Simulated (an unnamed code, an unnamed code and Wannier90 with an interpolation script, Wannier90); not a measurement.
**AlP (F-43m): what limits a Wannier interpolation of GW**

Wanted: errors and cost of interpolated bands of AlP (F-43m) under coarser or faulty settings.

Main program and level: Wannier90 4.0.3; maximally localised Wannier functions from the overlaps of LDA states (plane waves, PAW).

The database entry behind the starting cell differs from later determinations by our own check (0.1 to 0.3 % short, probably kX units), so it need not match the best structure at ambient conditions.

**1. The starting structure**

It takes space group F-43m (No. 216, cubic). The conventional cell has a = 5.451 Å, b = 5.451 Å, c = 5.451 Å, α = 90.00°, β = 90.00°, γ = 90.00°. Al has 4 P at 2.36 Å nearest. Nearest to P lie 4 Al at 2.36 Å. Farther neighbours are not listed.

The cell and positions come from the Crystallography Open Database and are kept as given unless a step says otherwise.

**2. Wannier model on 16×16×16, by Wannier90**

Localised functions give a small Hamiltonian that interpolates between mesh points at no cost.

Contents of w.win:

```
num_iter = 1200
conv_tol = 1.0e-8
conv_window = 5
dis_num_iter = 4000
dis_conv_tol = 1.0e-8
dis_mix_ratio = 0.7
write_hr = true
use_ws_distance = false
num_print_cycles = 50
! dft wannier90 interface
! projections by site (counted from 0) and shell: 0 3S, 0 3P, 1 3P
! states of the run's bands (counted from 1): 1-14
num_bands = 14
num_wann  = 7
dis_win_min = -0.83
dis_win_max = 17.29
dis_froz_min = -0.83
dis_froz_max = 9.35
guiding_centres = true

begin unit_cell_cart
Ang
                      0.0                   2.7255                   2.7255
                   2.7255                      0.0                   2.7255
                   2.7255                   2.7255                      0.0
end unit_cell_cart

begin atoms_frac
Al                       0.0                      0.0                      0.0
P                       0.75                     0.75                     0.75
end atoms_frac

mp_grid = 16 16 16

[... the mesh's points ...]
```

Run with:

```sh
OMP_NUM_THREADS=1 mpirun -n 8 wannier90.x w > wannier90.x.log
```

Numbers of over 12 decimals in the logs are rounded to 6 here.

Output:

```text
TEM
                                    ------

                              Lattice Vectors (Ang)
                    a_1     0.000000   2.725500   2.725500
                    a_2     2.725500   0.000000   2.725500
                    a_3     2.725500   2.725500   0.000000

                   Unit Cell Volume:      40.49194  (Ang^3)

                        Reciprocal-Space Vectors (Ang^-1)
                    b_1    -1.152667   1.152667   1.152667
                    b_2     1.152667  -1.152667   1.152667
                    b_3     1.152667   1.152667  -1.152667

 *----------------------------------------------------------------------------*
 |   Site       Fractional Coordinate          Cartesian Coordinate (Ang)     |
 +----------------------------------------------------------------------------+
 | al   1   0.00000   0.00000   0.00000   |    0.00000   0.00000   0.00000    |
 | p    1   0.75000   0.75000   0.75000   |    4.08825   4.08825   4.08825    |
 *----------------------------------------------------------------------------*
                                ------------
                                K-POINT GRID
                                ------------

             Grid size = 16 x 16 x 16      Total points = 4096

 *---------------------------------- MAIN ------------------------------------*
 |  Number of Wannier Functions               :                 7             |
 |  Number of Objective Wannier Functions     :                 7             |
 |  Number of input Bloch states              :                14             |
 |  Output verbosity (1=low, 5=high)          :                 1             |
 |  Timing Level (1=low, 5=high)              :                 1             |
 |  Optimisation (0=memory, 3=speed)          :                 3             |
 |  Length Unit                               :               Ang             |
 |  Post-processing setup (write *.nnkp)      :                 F             |
 |  Using Gamma-only branch of algorithms     :                 F             |
 *----------------------------------------------------------------------------*
 *------------------------------- WANNIERISE ---------------------------------*
 |  Total number of iterations                :              1200             |
 |  Number of CG steps before reset           :                 5             |
 |  Trial step length for line search         :             2.000             |
 |  Convergence tolerence                     :         0.100E-07             |
 |  Convergence window                        :                 5             |
 |  Iterations between writing output         :                50             |
 |  Iterations between backing up to disk     :               100             |
 |  Write r^2_nm to file                      :                 F             |
[...]
+--------------------------------------------------------------------+<-- CONV

 ------------------------------------------------------------------------------
 Initial State
  WF centre and spread    1  ( -0.000000,  0.000000,  0.000000 )     4.85915837
  WF centre and spread    2  (  0.000000, -0.000000,  0.000000 )     4.81826636
  WF centre and spread    3  ( -0.000000, -0.000000,  0.000000 )     4.81826636
[...]
Sum of centres and spreads ( 12.264750, 12.264750, 12.264750 )    28.67960966

      0     0.287E+02     0.0000000000       28.6796096580       8.24  <-- CONV
        O_D=      0.3844664 O_OD=      6.9690091 O_TOT=     28.6796097 <-- SPRD
 ------------------------------------------------------------------------------
 Cycle:      1
[...]
Sum of centres and spreads ( 12.264750, 12.264750, 12.264750 )    28.37409906

      1    -0.306E+00     0.1928102532       28.3740990569       8.29  <-- CONV
        O_D=      0.3621905 O_OD=      6.6857743 O_TOT=     28.3740991 <-- SPRD
 Delta: O_D= -0.2227584E-01 O_OD= -0.2832348E+00 O_TOT= -0.3055106E+00 <-- DLTA
 ------------------------------------------------------------------------------
 Cycle:     50
[...]
Sum of centres and spreads ( 12.264750, 12.264750, 12.264750 )    27.51350482

     50    -0.887E-05     0.0012601353       27.5135048174      10.15  <-- CONV
        O_D=      0.4052522 O_OD=      5.7821185 O_TOT=     27.5135048 <-- SPRD
 Delta: O_D= -0.1637236E-05 O_OD= -0.7232488E-05 O_TOT= -0.8869724E-05 <-- DLTA
 ------------------------------------------------------------------------------

             <<<     Delta < 1.000E-08  over  5 iterations     >>>
             <<< Wannierisation convergence criteria satisfied >>>

 Final State
[...]
WF centre and spread    6  (  4.088250,  4.088250,  4.088250 )     3.00468208
  WF centre and spread    7  (  4.088250,  4.088250,  4.088250 )     3.00468208
  Sum of centres and spreads ( 12.264750, 12.264750, 12.264750 )    27.51345071

         Spreads (Ang^2)       Omega I      =    21.326134177
        ================       Omega D      =     0.404833199
                               Omega OD     =     5.782483335
    Final Spread (Ang^2)       Omega Total  =    27.513450711
 ------------------------------------------------------------------------------

 Writing checkpoint file w.chk... done

 *---------------------------------------------------------------------------*
 |                               PLOTTING                                    |
 *---------------------------------------------------------------------------*

 All done: wannier90 exiting
```

This step gave:

| Property | Result |
| --- | --- |
| gauge-invariant spread | 21.33 Å² |
| diagonal spread | 0.4048 Å² |
| off-diagonal spread | 5.782 Å² |
| total spread | 27.51 Å² |
| disentanglement steps | 484 |
| r.m.s. interpolation error | 0.003509 eV |
| r.m.s. error near the gap | 0.004480 eV |

Near the gap the model misses directly solved bands by 4.5 meV r.m.s. and by 27 meV at most in the window tested. This tests the starting bands, not the corrections carried with them.

**3. Wannier model on 16×16×16, by the program's own minimiser**

This step: maximally localised Wannier functions, LDA, plane waves, PAW.

Contents of input.yaml:

```yaml
crystal:
  lattice:
    - [0.0, 2.7255, 2.7255]
    - [2.7255, 0.0, 2.7255]
    - [2.7255, 2.7255, 0.0]
  atoms:
    - { symbol: Al, position: [0.0, 0.0, 0.0] }
    - { symbol: P, position: [0.75, 0.75, 0.75] }
kpoints:
  mp_grid: { grid: [8, 8, 8] }
hamiltonian:
  xc: lda
scf:
  occupations: { method: fixed }
  n_extra_bands: 30
output:
  wannier:
    kmesh: [16, 16, 16]
    projections:
      - { species: Al, l: s, shell: 3 }
      - { species: Al, l: p, shell: 3 }
      - { species: P, l: p, shell: 3 }
    minimise: true
    write_hr: true
    seedname: w
    conv_tol: 1.0e-06
    max_iter: 20000
    stability_check: false
    disentanglement:
      window: [-0.83, 17.29]
      frozen_window: [-0.83, 9.35]
      conv_tol: 1.0e-08
```

Run with:

```sh
dft run input.yaml --threads 12 --pin off --max-ram 22118MiB --backend cpu --events-out ev --progress --plain --runs-dir out
```

Output:

```text
scf.n_extra_bands = 30 over 4 filled bands (N_el = 8.0): the run solves 34 bands
Engine: dft, aarch64-unknown-linux-gnu
Pseudopotentials: kind: paw
Pseudopotential: Al, paw, valence charge 3, recommended cutoff 420 eV (normal), Al.paw
Pseudopotential: P, paw, valence charge 5, recommended cutoff 420 eV (normal), P.paw
Functional definition: SPW92
  exchange = slater_x
  correlation = pw_c
Crystal: 2 atoms, lattice volume = 40.492 Å³
Basis set: ecut = 420 eV, 749 PW (Γ)
Bands: 34, of which v1, the nominal top of the filled ones, is band 4 counted from 1 (3 counted from 0)
Symmetry: 24 space group operations
Space group: F-43m (ITA 216), of the structure as read, at distance tolerance 3.4e-5 Å
k-points: 29 of 512 (time reversal used)
Non-local potential: Al, projectors of the file, l = 0: 2, l = 1: 2, l = 2: 1
Non-local potential: P, projectors of the file, l = 0: 2, l = 1: 2, l = 2: 2
PAW form: soft (Blöchl's): semilocal exchange-correlation on the pseudo side does not see the compensation charge
PAW frozen core: Al, regenerated for the run's functional, and the local potential with it (the file was generated under x = pbe(κ = 0.804, μ = 0.219515), c = pbe(β = 0.066725))
PAW frozen core: P, regenerated for the run's functional, and the local potential with it (the file was generated under x = pbe(κ = 0.804, μ = 0.219515), c = pbe(β = 0.066725))
PAW one-centre angular grid: Al, 110 points (default); XC on 64 Gauss nodes
PAW one-centre angular grid: P, 110 points (default); XC on 64 Gauss nodes
[...]
SCF 1 converged in 6 iterations: F = -1240.040365 eV  dr2 = 3.71e-8
[...]
NSCF: frozen V_eff on 148 k-points
the Wannier pass solved 148 of the 4096 points of its mesh, and has the states at the others by symmetry: states obtained by the crystal's operations at points that were solved too leave a residual of 4.36e-13 eV (read by the count's bands and the next), within 5.56e-6 eV
SCF converged after 6 iterations
Free energy (F): -1240.040365 eV
Harris-Foulkes:  -1240.040365 eV  (|F-HF|=2.96e-8)
Internal energy: -1240.040365 eV  (E = F + TS)
E sigma→0 (E₀):  -1240.040365 eV
Fermi energy:    4.913346 eV
--- Per-component energies (eV) ---
  E_band       = 3.528863
  E_kinetic    = 94.217610
  E_local      = -83.754034  (includes V_loc(G=0)·N_el)
  E_nonlocal   = 46.651910
  E_hartree    = 24.694737
  E_xc         = -100.787161
  E_vxc        = -90.507495  (∫ρ·V_xc dr)
  E_paw        = -983.562579  (= ΣΔE_a)
  E_vpaw       = -12.467519  (= ΣTr[D̂ρ^β])
  E_aug_tail   = -0.000001  (compensation charges beyond the density's cutoff)
  E_ewald      = -237.673915
  E_core_change = 0.173068  (= ΣΔE_core)
  E_smearing   = -0.000000  (= −TS)
  E_closure    = -0.000000  (closes the sum)
  Σ components = -1240.040365   (vs F -1240.040365, Δ=0.00e0)
--- Band table (eV; the first three rows and the last of 29) ---
  k-point 0: bands = [-6.6233, 4.9133, 4.9133, 4.9133, 8.0614, 9.3956, 9.3956, 9.3956, ... 26 higher]
  k-point 1: bands = [-6.4493, 3.6644, 4.7632, 4.7632, 8.4976, 9.6795, 9.6795, 9.9022, ... 26 higher]
  k-point 2: bands = [-5.9586, 1.6954, 4.4665, 4.4665, 8.1131, 9.9825, 9.9825, 11.7204, ... 26 higher]
  k-point 28: bands = [-4.1925, -0.0563, 1.6862, 2.0491, 9.1312, 10.7762, 10.9241, 11.1825, ... 26 higher]
Wannier search: line search 1 of at most 20000: gauge-dependent spread (as the search counts it) 7.0489647 Å², largest recent change 3.1e-1 Å² against conv_tol 1.0e-6 Å², 0 stops escaped
```

Run time: 11 s. Hardware: 12 threads; peak memory 2.3 GiB.

Reading the cycles: dr2 is the Hartree energy of the density residual (eV), the measure of convergence; HF is the Harris–Foulkes estimate of the energy, which meets the free energy F at convergence.

Numbers from this step:

* gauge-invariant spread: 21.33 Å²
* diagonal spread: 0.4052 Å²
* off-diagonal spread: 5.782 Å²
* total spread: 27.51 Å²
* least projectability: 0.1264
* localisation steps: 68
* disentanglement steps: 424
* r.m.s. interpolation error: 0.003515 eV
* r.m.s. error near the gap: 0.004488 eV

Near the gap the model misses directly solved bands by 4.5 meV r.m.s. and by 27 meV at most in the window tested. This tests the starting bands, not the corrections carried with them.

Frozen up to 4.44 eV; above it the model need not follow the bands. Electronic bands along the path, in eV, zero at the valence-band top; v1 is the highest filled band, c1 the lowest empty one:

| point | v3 | v2 | v1 | c1 | c2 | c3 | c4 |
| --- | --- | --- | --- | --- | --- | --- | --- |
| Γ | 0.00 | 0.00 | 0.00 | 3.15 | 4.48 | 4.48 | 4.48 |
| halfway | -2.93 | -1.30 | -1.30 | 2.74 | 3.96 | 7.00 | 7.00 |
| X | -5.37 | -2.12 | -2.12 | 1.44 | 2.33 | 10.92 | 10.92 |
| halfway | -5.28 | -2.72 | -2.03 | 1.82 | 3.08 | 9.88 | 10.31 |
| U | -5.08 | -3.48 | -1.75 | 2.30 | 5.27 | 8.45 | 9.19 |
| jump to K | -5.08 | -3.48 | -1.75 | 2.30 | 5.27 | 8.45 | 9.19 |
| halfway | -3.47 | -1.98 | -0.42 | 4.20 | 5.20 | 5.45 | 6.26 |
| Γ | 0.00 | 0.00 | 0.00 | 3.15 | 4.48 | 4.48 | 4.48 |
| halfway | -3.22 | -0.45 | -0.45 | 3.20 | 5.17 | 5.17 | 6.95 |
| L | -5.60 | -0.77 | -0.77 | 2.68 | 4.76 | 4.76 | 8.18 |
| halfway | -5.23 | -2.64 | -1.51 | 3.85 | 4.42 | 6.98 | 8.37 |
| W | -4.97 | -3.23 | -2.86 | 4.22 | 5.86 | 6.27 | 8.80 |
| halfway | -5.20 | -2.69 | -2.54 | 2.53 | 3.47 | 8.60 | 10.48 |
| X | -5.37 | -2.12 | -2.12 | 1.44 | 2.33 | 10.92 | 10.92 |

The same for Kohn-Sham, solved directly:

| point | v3 | v2 | v1 | c1 | c2 | c3 | c4 |
| --- | --- | --- | --- | --- | --- | --- | --- |
| Γ | 0.00 | 0.00 | 0.00 | 3.15 | 4.48 | 4.48 | 4.48 |
| X | -5.37 | -2.12 | -2.12 | 1.44 | 2.33 | 10.92 | 10.92 |
| U | -5.08 | -3.48 | -1.75 | 2.30 | 5.01 | 8.37 | 8.62 |
| K | -5.08 | -3.48 | -1.75 | 2.30 | 5.01 | 8.37 | 8.62 |
| Γ | 0.00 | 0.00 | 0.00 | 3.15 | 4.48 | 4.48 | 4.48 |
| L | -5.60 | -0.77 | -0.77 | 2.68 | 4.73 | 4.73 | 8.08 |
| W | -4.97 | -3.23 | -2.86 | 4.22 | 5.86 | 6.01 | 6.27 |
| X | -5.37 | -2.12 | -2.12 | 1.44 | 2.33 | 10.92 | 10.92 |

The first set of electronic bands as a text plot (rows in eV, shown from -5.6 to 4.5 only):

```
    4.3 |++  ++                 ++++++++            +++  ++++
    3.9 |  +   +        +      +    +                ++++    +
    3.4 | + +   +            ++      +  ++++        +       +
    3.0 |+   ++  +     +    +         ++    +++   ++         ++
    2.6 |      +  +++ +    +                   +++             ++
    2.2 |       ++   +  +++                                   +
    1.8 |         ++   +                                       +
    1.3 |           +++                                         +
    0.9 |
    0.5 |
    0.1 |**                       ********
   -0.3 | **                    **  **  * ****
   -0.8 |  **                ***  **     *    ******
   -1.2 |    ***            *       *              ***
   -1.6 |   *   **        **     *        *         * **
   -2.0 |    **   ********      * **                 *  *      **
   -2.4 |             *        *           *          *      ***
   -2.9 |      *       **    **  *                     * *****
   -3.3 |                ** *   *           *           ****
   -3.7 |       *          *
   -4.1 |        *             *             *
   -4.5 |                    **               *
   -5.0 |         **     ****                  *       *******
   -5.4 |           *****                       *******       ***
         Γ           X  U|K            Γ         L        W     X
```

[end of part 1 of 2]

[Paths, hosts, dates, memory and timing lines, banners, echoed tables and standing remarks are left out of the program output.]

[Logs are printed without paths, hosts, clocks, repeated set-up lines and the standing remarks that a program may print on its own settings, such as how far it seeks lower states.]

[Runs of the session that timed out or met a known fault of the program may be left out.]

[Hosts, paths, dates, database ids (printed as entryN), source tags and the programs' standing remarks are cut or masked in the printed files.]
